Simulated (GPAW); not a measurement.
# Ag L₃ ELNES/XANES of TiAg (P4/mmm) from DFT

Aim: the dependence of the Ag L₃ near-edge features of TiAg (P4/mmm) on volume.

Method: X-ray absorption from dipole matrix elements to empty bands, plane-wave PAW PBE, in GPAW 26.7.0.

### Step 1. The starting structure

It takes space group P4/mmm (No. 123, tetragonal). Conventional cell: a = 2.902 Å, b = 2.902 Å, c = 4.077 Å, α = 90.00°, β = 90.00°, γ = 90.00°. Ag has 8 Ti at 2.89 Å and 4 Ag at 2.90 Å nearest. Nearest to Ti lie 8 Ag at 2.89 Å and 4 Ti at 2.90 Å. Farther neighbours are not listed.

Structure file:

```xyz
2
Lattice="2.9020 0.0000 0.0000 0.0000 2.9020 0.0000 0.0000 0.0000 4.0770" Properties=species:S:1:pos:R:3 pbc="T T T"
Ag    0.0000    0.0000    0.0000
Ti    1.4510    1.4510    2.0385
```

### Step 2. The field without a hole

A plain self-consistent run shows whether there is a gap, which decides the set-up of the core-hole run.

Input file scf.py:

```python
import numpy as np
from ase import Atoms
from ase.parallel import parprint, paropen
from gpaw import GPAW, PW, FermiDirac, Mixer, MixerDif, setup_paths
from gpaw.test import gen
setup_paths.insert(0, '.')
gen('Ag', name='nch2p', xcname='PBE', corehole=(2, 1, 0), write_xml=True)
from gpaw.mpi import world
world.barrier()

atoms = Atoms('AgTi',
    cell=[[2.902, 0, 0],
     [0, 2.902, 0],
     [0, 0, 4.077]],
    scaled_positions=[[0, 0, 0],
     [0.5, 0.5, 0.5]],
    pbc=True)
atoms.calc = calc = GPAW(legacy_gpaw=True, mode=PW(430), xc='PBE', setups={0: 'nch2p'},
    kpts={'size': (9, 9, 6), 'gamma': True}, occupations=FermiDirac(0.05),
    charge=0, mixer=Mixer(0.1, 5, 50), maxiter=150,
    convergence={'density': 0.0001}, txt='scf.txt')
energy = atoms.get_potential_energy() + calc.get_reference_energy()
ef = calc.get_fermi_level()
out = dict(energy=energy, fermi=ef, forces=atoms.get_forces().tolist())
parprint(f'all-electron energy {energy:.4f} eV, Fermi level {ef:.4f} eV')
ev = np.array([[calc.get_eigenvalues(k, s) for k in range(len(calc.get_ibz_k_points()))] for s in range(calc.get_number_of_spins())])
out['homo'], out['lumo'], out['counts'] = ev[ev < ef].max(), ev[ev > ef].min(), sorted(set((ev < ef).sum((0, 2)).tolist()))
out['filled'] = (ev[:, 0] < ef).sum(1).tolist()
import json
with paropen('out.json', 'w') as f:
    json.dump(out, f)
```

Launch:

```sh
> OMP_NUM_THREADS=1 mpirun -n 2 gpaw python scf.py
```

Numbers of over 12 decimals in the logs are rounded to 6 here.

Output:

```text
Input parameters:
  convergence: {density: 0.0001}
  kpts: {gamma: True,
         size: (9, 9, 6)}
  maxiter: 150
  mixer: {backend: pulay,
          beta: 0.1,
          method: separate,
          nmaxold: 5,
          weight: 50}
  mode: {ecut: 430.0,
         name: pw}
  occupations: {fixmagmom: False,
                name: fermi-dirac,
                width: 0.05}
  setups: {0: nch2p}
  xc: PBE

Initialize ...

[... PAW data sets ...]

Reference energy: -167821.841933  # eV

Spin-paired calculation

[... convergence settings ...]
Symmetries present (total): 16
  [... symmetry matrices ...]

486 k-points: 9 x 9 x 6 Monkhorst-Pack grid + [0.000000,0.000000,1/12]
60 k-points in the irreducible part of the Brillouin zone
       k-points in crystal coordinates                weights
   0:     0.00000000    0.00000000    0.00000000          1/486
   1:     0.00000000    0.00000000    0.16666667          2/486
   2:     0.00000000    0.00000000    0.33333333          2/486
   3:     0.00000000    0.00000000    0.50000000          1/486
   4:     0.11111111    0.00000000    0.00000000          4/486
   5:     0.11111111    0.00000000    0.16666667          8/486
   6:     0.11111111    0.00000000    0.33333333          8/486
   7:     0.11111111    0.00000000    0.50000000          4/486
   8:     0.11111111    0.11111111    0.00000000          4/486
   9:     0.11111111    0.11111111    0.16666667          8/486
          ...
  59:     0.44444444    0.44444444    0.50000000          4/486

Wave functions: Plane wave expansion
  Cutoff energy: 430.000 eV
  Number of coefficients (min, max): 673, 710
  Pulay-stress correction: 0.000000 eV/Ang^3 (de/decut=0.000000)
  Using FFTW library
  Wavefunction extrapolation:
    Improved wavefunction reuse through dual PAW basis

Occupation numbers: Fermi-Dirac:
  width: 0.0500  # eV

Eigensolver
   Davidson(niter=2)

Densities:
  Coarse grid: 14*14*20 grid
  Fine grid: 28*28*40 grid
  Total Charge: 0.000000

Density mixing:
  Method: separate
  Backend: pulay
  Linear mixing parameter: 0.1
  old densities: 5
  Width of damping distribution: 1.1
  Damping of long wavelength oscillations: 50

[... Hamiltonian set-up ...]
Number of atoms: 2
Number of atomic orbitals: 25
Number of bands in calculation: 22
Number of valence electrons: 29
Bands to converge: occupied

... initialized

Initializing position-dependent things.

Density initialized from atomic densities
Creating initial wave functions:
  22 bands from LCAO basis set

Positions:
   0 Ag     0.000000    0.000000    0.000000    ( 0.0000,  0.0000,  0.0000)
   1 Ti     1.451000    1.451000    2.038500    ( 0.0000,  0.0000,  0.0000)

Unit cell:
           periodic     x           y           z      points  spacing
  1. axis:    yes    2.902000    0.000000    0.000000    14     0.2073
  2. axis:    yes    0.000000    2.902000    0.000000    14     0.2073
  3. axis:    yes    0.000000    0.000000    4.077000    20     0.2039

  Lengths:   2.902000   2.902000   4.077000
  Angles:   90.000000  90.000000  90.000000

Effective grid spacing dv^(1/3) = 0.2061

iter:   1   -10.995849
iter:   2    -9.759349   -1.49  -1.29
iter:   3    -9.399864   -2.06  -1.46
iter:   4    -9.318128   -2.24  -1.69
iter:   5    -9.319256   -3.07  -2.01
iter:   6    -9.308230c  -3.10  -2.05
iter:   7    -9.304859c  -4.34  -2.70
iter:   8    -9.302762c  -3.87  -2.75
iter:   9    -9.302284c  -4.35  -3.15
iter:  10    -9.302214c  -5.10  -3.26
iter:  11    -9.302217c  -6.19  -3.72
iter:  12    -9.302215c  -6.50  -3.77
iter:  13    -9.302219c  -6.80  -3.89
iter:  14    -9.302215c  -7.26  -4.12c
iter:  15    -9.302212c  -7.99c -4.66c

Converged after 15 iterations.

Dipole moment: (-0.000000, -0.000000, -0.000000) |e|*Ang

Energy contributions relative to reference atoms: (reference = -167821.841933)

Kinetic:         -1.350802
Potential:       -0.627615
External:        +0.000000
XC:              -7.587945
Entropy (-ST):   -0.023804
Local:           +0.276052
SIC:             +0.000000
--------------------------
Free energy:     -9.314114
Extrapolated:    -9.302212

Showing only first 2 kpts
 Kpt  Band  Eigenvalues  Occupancy
  0    12      4.76835    2.00000
  0    13      8.09675    1.99992
  0    14      8.52504    1.66042
  0    15     10.60696    0.00000

  1    12      4.77311    2.00000
  1    13      7.93038    2.00000
  1    14      8.02372    1.99998
  1    15     10.05007    0.00000

Fermi level: 8.60439

No gap
No difference between direct/indirect transitions

Forces in eV/Ang:
  0 Ag    0.00000    0.00000    0.00000
  1 Ti    0.00000    0.00000    0.00000
Scalar-relativistic atomic PBE calculation for Ag (Silver, Z=47)
Core hole in 2p state (2p occupation: 6.0)
750 radial gridpoints.
|------------------------------------------------|
|------------------------------------------------|
[... the atom generator's iteration count ...]

Energy contributions:
-------------------------
Kinetic:    +5516.585428
XC:          -149.054870
Potential: -10681.402756
-------------------------
Total:      -5313.872198

state      eigenvalue         ekin         rmax
-----------------------------------------------
1s^2.0 :  -929.931437  1181.756001        0.020
2s^2.0 :  -136.960318   243.408715        0.114
2p^6.0 :  -122.941722   232.206907        0.091
3s^2.0 :   -25.108716    67.610154        0.333
3p^6.0 :   -20.489345    62.715017        0.326
3d^10.0:   -13.174509    56.521016        0.274
4s^2.0 :    -3.489907    16.935971        0.823
4p^6.0 :    -2.152673    14.016611        0.877
4d^10.0:    -0.273619     7.693381        1.036
5s^1.0 :    -0.161719     1.388560        2.503
5p^0.0 :    -0.027117     0.431615        3.860
-----------------------------------------------
(units: Bohr and Hartree)

Generating PAW setup
Kinetic energy of the core from tauc = 5489.147069118633
Cutoffs:
rc(s)=2.430
rc(p)=2.510
rc(d)=2.230
rc(vbar)=2.460
rc(comp)=2.370
rc(nct)=2.510

Kinetic energy of the core states: 5354.163393
Charge: 0.0
Core electrons: 30.0
Valence electrons: 17.0
Pseudo-core charge: 0.068819
Shape function alpha=1.780
Pseudo-electron charge 6.150560
state    eigenvalue         norm
--------------------------------
5s(1) :    -0.161719     1.050490
*s    :     0.838281
4p(6) :    -2.152673     0.097467
5p(0) :    -0.027117     1.000444
4d(10):    -0.273619     0.444645
*d    :     0.726381
--------------------------------

Diagonalizing with gridspacing h=0.050

state   all-electron     PAW
-------------------------------
5s:      -0.161719    -0.161848
4p:      -2.152673    -2.153187
4d:      -0.273619    -0.274436
*f:                    0.069174
-------------------------------
all-electron energy -167831.1441 eV, Fermi level 8.6044 eV
```

Wall time 13 s (2 MPI ranks of Arm Neoverse V1, shared host); peak memory 0.17 GiB; 26 s of CPU time.

The mesh shows no gap, so the system is treated as a metal and the core electron is put at the Fermi level (neutral cell).

### Step 3. Reference energy of the supercell

The photon energy needs a difference of total energies, so the cell and mesh of the coming hole run are first run without a hole.

Changes to scf.py since step 2:

```diff
@@ -10,11 +10,17 @@
 
-atoms = Atoms('AgTi',
-    cell=[[2.902, 0, 0],
-     [0, 2.902, 0],
-     [0, 0, 4.077]],
+atoms = Atoms('Ag4Ti4',
+    cell=[[2.902, 2.902, 4.077],
+     [-2.902, 2.902, -4.077],
+     [-2.902, 2.902, 4.077]],
     scaled_positions=[[0, 0, 0],
-     [0.5, 0.5, 0.5]],
+     [0.5, 0.5, 0],
+     [0, 0.5, 0.5],
+     [0.5, 0, 0.5],
+     [0.5, 0, 0],
+     [0, 0.5, 0],
+     [0.5, 0.5, 0.5],
+     [0, 0, 0.5]],
     pbc=True)
 atoms.calc = calc = GPAW(legacy_gpaw=True, mode=PW(430), xc='PBE', setups={0: 'nch2p'},
-    kpts={'size': (9, 9, 6), 'gamma': True}, occupations=FermiDirac(0.05),
+    kpts={'size': (6, 6, 6), 'gamma': True}, occupations=FermiDirac(0.1),
     charge=0, mixer=Mixer(0.1, 5, 50), maxiter=150,
```

Output:

```text
Input parameters:
  convergence: {density: 0.0001}
  kpts: {gamma: True,
         size: (6, 6, 6)}
  maxiter: 150
  mixer: {backend: pulay,
          beta: 0.1,
          method: separate,
          nmaxold: 5,
          weight: 50}
  mode: {ecut: 430.0,
         name: pw}
  occupations: {fixmagmom: False,
                name: fermi-dirac,
                width: 0.1}
  setups: {0: nch2p}
  xc: PBE

Initialize ...

[...]
*s    :     0.838281
4p(6) :    -2.152673     0.097467
5p(0) :    -0.027117     1.000444
4d(10):    -0.273619     0.444645
*d    :     0.726381
--------------------------------

Diagonalizing with gridspacing h=0.050

state   all-electron     PAW
-------------------------------
5s:      -0.161719    -0.161848
4p:      -2.152673    -2.153187
4d:      -0.273619    -0.274436
*f:                    0.069174
-------------------------------
all-electron energy -671324.5598 eV, Fermi level 8.6501 eV
[key lines of the parts left out:]
Converged after 18 iterations.
Dipole moment: (-0.000000, -0.000000, -0.000000) |e|*Ang
Free energy:    -37.394690
Fermi level: 8.65012
```

It took 2 min on 2 MPI ranks; peak memory 0.32 GiB; 4.1 min of CPU time.

Reference energy: -671324.560 eV with the cores included.

(Part 1 of 3 ends here.)

[Banner, clock and machine lines of the logs are left out without a mark of their own.]

[Logs are printed without paths, hosts, clocks, repeated set-up lines and the standing remarks that a program may print on its own settings, such as how far it seeks lower states.]

[Hosts, paths, dates, database ids (printed as entryN), source tags and the programs' standing remarks are cut or masked in the printed files.]

[Lists of maxima count a maximum above −3 eV only where it reaches 4 % of the highest in the window and stands out from its surroundings by 2 % of it (1.5 % where it reaches 55 %); shoulders and weaker maxima are passed over, and of the rest the first, up to two pre-edge ones and the few strongest are named.]
